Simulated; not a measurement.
# Collinear magnetic orders of NaCrO2, part 2 of 2

Aim: find out whether NaCrO2 carries moments, and which collinear order costs least.

Plane-wave spin-polarised DFT; first run at PBE with U = 3.5 eV on Cr d; each input names its own settings.

So far, largest site moment (μB): step 2 (start 1: ferro +) 2.50; step 3 (run 2 (antiferro q=(0,0,1/2) +−)) 2.46; step 4 (run 3 (antiferro q=(0,1/2,1/2) +−)) 2.46.

In doubt: couplings from runs with rigid moments are approximate, which bears on exchange couplings and what follows from them.

### Step 5. Run 4 (antiferro q=(1/2,1/2,1/2) +−)

Level of this step: PBE with U = 3.5 eV on Cr d; plane-wave spin-polarised DFT, collinear, default PAW files, self-consistent single point.

The shells start from the occupation matrices of the lowest run so far, in the hope that the orders share one orbital state.

The cell is doubled to 8 atoms to hold this order.

This run holds the same structure in another cell (a 5.531 → 11.061 Å, b 11.061 → 10.649 Å, α 15.7 → 16.1°, β 27.5 → 15.7°, γ 31.4 → 15.7°).

input.yaml reads:

```yaml
crystal:
  lattice:
    - [2.9908043832, 1.7267417156, 10.5082207918]
    - [0.0, 1.7267417156, 10.5082207918]
    - [1.4954021916, -0.8633708579, 10.5082207918]
  atoms:
    - { symbol: Na, position: [0.75, 0.5, 0.5] }
    - { symbol: Na, position: [0.25, 0.5, 0.5] }
    - { symbol: Cr, position: [0.0, 0.0, 0.0], spin: 3.0 }
    - { symbol: Cr, position: [0.5, 0.0, 0.0], spin: -3.0 }
    - { symbol: O, position: [0.86640186, 0.26719628, 0.26719628] }
    - { symbol: O, position: [0.36640186, 0.26719628, 0.26719628] }
    - { symbol: O, position: [0.63359814, 0.73280372, 0.73280372] }
    - { symbol: O, position: [0.13359814, 0.73280372, 0.73280372] }
magnetization:
  spin_polarized: true
kpoints:
  mp_grid: { grid: [5, 10, 10] }
hamiltonian:
  xc: pbe
  hubbard:
    occupation_matrices:
      a1_more:
        matrix:
          - [0.9902, 0.0, 0.0022, -0.002, 0.0]
          - [0.0, 0.5863, 0.0, 0.0, 0.3255]
          - [0.0022, 0.0, 0.5876, 0.3169, 0.0]
          - [-0.002, 0.0, 0.3169, 0.7403, 0.0]
          - [0.0, 0.3255, 0.0, 0.0, 0.7252]
      a1_less:
        matrix:
          - [0.0831, 0.0, -0.0005, -0.0019, 0.0]
          - [0.0, 0.1818, 0.0, 0.0, -0.0767]
          - [-0.0005, 0.0, 0.1748, -0.0735, 0.0]
          - [-0.0019, 0.0, -0.0735, 0.1432, 0.0]
          - [0.0, -0.0767, 0.0, 0.0, 0.1435]
    sites:
      - { site: 2, l: d, u_eff: 3.5, starting_ns: [{ spin: up, occupation_matrix: a1_more }, { spin: down, occupation_matrix: a1_less }] }
      - { site: 3, l: d, u_eff: 3.5, starting_ns: [{ spin: up, occupation_matrix: a1_less }, { spin: down, occupation_matrix: a1_more }] }
scf:
  occupations: { method: fermi_dirac, width: 0.05 }
  lower_state_search: "off"
checkpoint:
  write: ground.run
  compress: false
  write_wavefunctions: false
  write_every: 100000
```

Run with:

```bash
> dft run input.yaml --threads 2 --pin off --max-ram 5120MiB --backend cpu --events-out ev --progress --plain --runs-dir out
```

Numbers of over 12 decimals in the logs are rounded to 6 here.

The program printed:

```text
[...]
Crystal: 8 atoms, lattice volume = 81.402 Å³
Basis set: ecut = 420 eV, 1559 PW (Γ), FFT grids on a1−a3, a2−a3, a3
Bands: 46, of which v1, the nominal top of the filled ones, is band 35 counted from 1 (34 counted from 0)
Symmetry: 4 space group operations
k-points: 141 of 500
[...]
Starting moments: Σ|m| = 6 μB on 2 of 8 sites
[...]
Free energy (F): -11999.447758 eV
[...]
Internal energy: -11999.447758 eV  (E = F + TS)
E sigma→0 (E₀):  -11999.447758 eV
Fermi energy:    11.015265 eV
[...]
--- Specified on-site occupations, and those of the state reported ---
  electrons in the specified blocks: 8.7120 specified, 8.7082 found
[...]
Occupation matrices written to <dir>
[key lines of the parts left out:]
SCF converged after 20 iterations
Magnetization: 0.0000 μB (35.0000 up, 35.0000 down)
```

The job ended after 26 s (2 threads of Arm Neoverse V2, shared host; peak memory 0.97 GiB; 50 s of CPU time).

The run ends antiferromagnetic, with moments up to 2.50 μB.

### Step 6. Run 5 (ferro +)

An open shell under U can end in several orbital states, so this order is run again from the occupation matrices of the lowest run so far.

input.yaml reads:

```yaml
crystal:
  lattice:
    - [1.4954021916, 0.8633708578, 5.2541103959]
    - [-1.4954021916, 0.8633708578, 5.2541103959]
    - [0.0, -1.7267417157, 5.2541103959]
  atoms:
    - { symbol: Na, position: [0.5, 0.5, 0.5] }
    - { symbol: Cr, position: [0.0, 0.0, 0.0], spin: 3.0 }
    - { symbol: O, position: [0.26719628, 0.26719628, 0.26719628] }
    - { symbol: O, position: [0.73280372, 0.73280372, 0.73280372] }
magnetization:
  spin_polarized: true
kpoints:
  mp_grid: { grid: [10, 10, 10] }
hamiltonian:
  xc: pbe
  hubbard:
    occupation_matrices:
      a1_more:
        matrix:
          - [0.9902, 0.0, 0.0022, -0.002, 0.0]
          - [0.0, 0.5863, 0.0, 0.0, 0.3255]
          - [0.0022, 0.0, 0.5876, 0.3169, 0.0]
          - [-0.002, 0.0, 0.3169, 0.7403, 0.0]
          - [0.0, 0.3255, 0.0, 0.0, 0.7252]
      a1_less:
        matrix:
          - [0.0831, 0.0, -0.0005, -0.0019, 0.0]
          - [0.0, 0.1818, 0.0, 0.0, -0.0767]
          - [-0.0005, 0.0, 0.1748, -0.0735, 0.0]
          - [-0.0019, 0.0, -0.0735, 0.1432, 0.0]
          - [0.0, -0.0767, 0.0, 0.0, 0.1435]
    sites:
      - { site: 1, l: d, u_eff: 3.5, starting_ns: [{ spin: up, occupation_matrix: a1_more }, { spin: down, occupation_matrix: a1_less }] }
scf:
  occupations: { method: fermi_dirac, width: 0.05 }
  lower_state_search: "off"
checkpoint:
  write: ground.run
  compress: false
  write_wavefunctions: false
  write_every: 100000
```

The program printed:

```text
[...]
Crystal: 4 atoms, lattice volume = 40.701 Å³
Basis set: ecut = 420 eV, 791 PW (Γ), FFT grids on a1−a3, a2−a3, a3
Bands: 23, of which v1, the nominal top of the filled ones, is band 18 counted from 1 (17 counted from 0)
Symmetry: 4 space group operations
k-points: 282 of 1000
[...]
Starting moments: Σ|m| = 3 μB on 1 of 4 sites
[...]
Free energy (F): -5999.723911 eV
[...]
Internal energy: -5999.723911 eV  (E = F + TS)
E sigma→0 (E₀):  -5999.723911 eV
Fermi energy:    10.998167 eV
[...]
--- Specified on-site occupations, and those of the state reported ---
  electrons in the specified blocks: 4.3560 specified, 4.3541 found
[...]
Occupation matrices written to <dir>
[key lines of the parts left out:]
SCF converged after 20 iterations
Magnetization: 3.0000 μB (19.0000 up, 16.0000 down)
```

The job ended after 26 s (2 threads; peak memory 0.69 GiB).

The run ends ferromagnetic, with moments up to 2.50 μB.

It ends on the same state as the earlier run of this order.

### Step 7. Ranking

Lowest of the starts tried; no proof of the ground state. Ranking, by row:

| typed order | final state | order kept | energy over the lowest (meV an atom) | energy (meV a magnetic atom) | largest moment (μB) | net moment (μB a cell) | atoms |
| --- | --- | --- | --- | --- | --- | --- | --- |
| antiferro q=(0,0,1/2) +- | antiferromagnetic | yes | 0 | 0 | 2.464 | 0 | 8 |
| antiferro q=(0,1/2,1/2) +- | antiferromagnetic | yes | 0.04 | 0.162 | 2.464 | 0 | 8 |
| ferro + | ferromagnetic | yes | 1.701 | 6.803 | 2.502 | 3 | 4 |
| antiferro q=(1/2,1/2,1/2) +- | antiferromagnetic | yes | 1.709 | 6.835 | 2.502 | 0 | 8 |

### Step 8. Do the couplings give these energies?

Couplings from a run on the lowest state (rigid moments), the nearest shells, then any above a tenth of the largest J:

| pair | distance (Å) | mean J (meV) | range within the shell (meV) |
| --- | --- | --- | --- |
| Cr–Cr | 2.99 | -0.227 | 0.36 |
| Cr–Cr | 5.18 | 0.0396 | 0.0090 |
| Cr–Cr | 5.53 | 0.00199 | 0 |
| Cr–Cr | 5.98 | -0.243 | 0.016 |
| Cr–Cr | 6.29 | -0.0158 | 0 |
| Cr–Cr | 6.96 | 0.00789 | 0 |
| Cr–Cr | 7.91 | 0.00262 | 0 |
| Cr–Cr | 8.15 | 1.4e-4 | 0 |

With E = −Σ J e·e over ordered pairs, summed pair by pair out to 11.74 Å, the orders cost (meV a magnetic atom):

```csv
typed order,self-consistent,from the couplings
"antiferro q=(0,0,1/2) +-",0.0,0.0
"antiferro q=(0,1/2,1/2) +-",0.2,1.7
ferro +,6.8,2.5
"antiferro q=(1/2,1/2,1/2) +-",6.8,2.6
```

### Step 9. Summary of results

```yaml
lowest_state_found: antiferromagnetic (typed antiferro q=(0,0,1/2) +−)
largest_site_moment_in_that_state: 2.46 μB
net_moment_a_cell_in_that_state: 0 μB
next_state: antiferromagnetic, 0.162 meV a magnetic atom higher
```

What this shows: Of the runs that finished, the antiferromagnetic state from the start «antiferro q=(0,0,1/2) +−» lies lowest, with moments up to 2.46 μB, 0.16 meV a magnetic atom below the next, another antiferromagnetic state. The two lowest states lie so close that the mesh, the functional or spin–orbit coupling could swap them. The moments on Cr change by no more than 2 % between the orders, so they keep their size. A coupling run on the lowest state with moments reads a negative rotation (-3.3 meV a cell at q = (0.33, -0.33, 0.00) of its cell, a point of a coarse mesh), so another order, collinear or not, may lie lower; for orders in the ranking the self-consistent energies outweigh this reading. The couplings rank the orders as the self-consistent runs do; the largest miss is 4.27 meV, on an order at 6.83 meV.

Caveats: Only 4 distinct collinear end states were compared; further patterns, canted and longer-period orders are not in the ranking. The cell is a computed entry of a database, at its computed volume; whether it is the phase that this substance takes at low temperature was not checked, so the results belong to this structure alone. The program's own search for lower states was off in the run that this rests on.

[Logs and program files are shortened in this print: banners, set-up blocks, solver, clock and traceback lines can be left out without a mark of their own.]

[Logs are printed without paths, hosts, clocks, repeated set-up lines and the standing remarks that a program may print on its own settings, such as how far it seeks lower states.]

[Hosts, paths, dates, database ids (printed as entryN), source tags and the programs' standing remarks are cut or masked in the printed files.]

[Where a cell is said to come from a database of computed structures, the database is the Materials Project.]
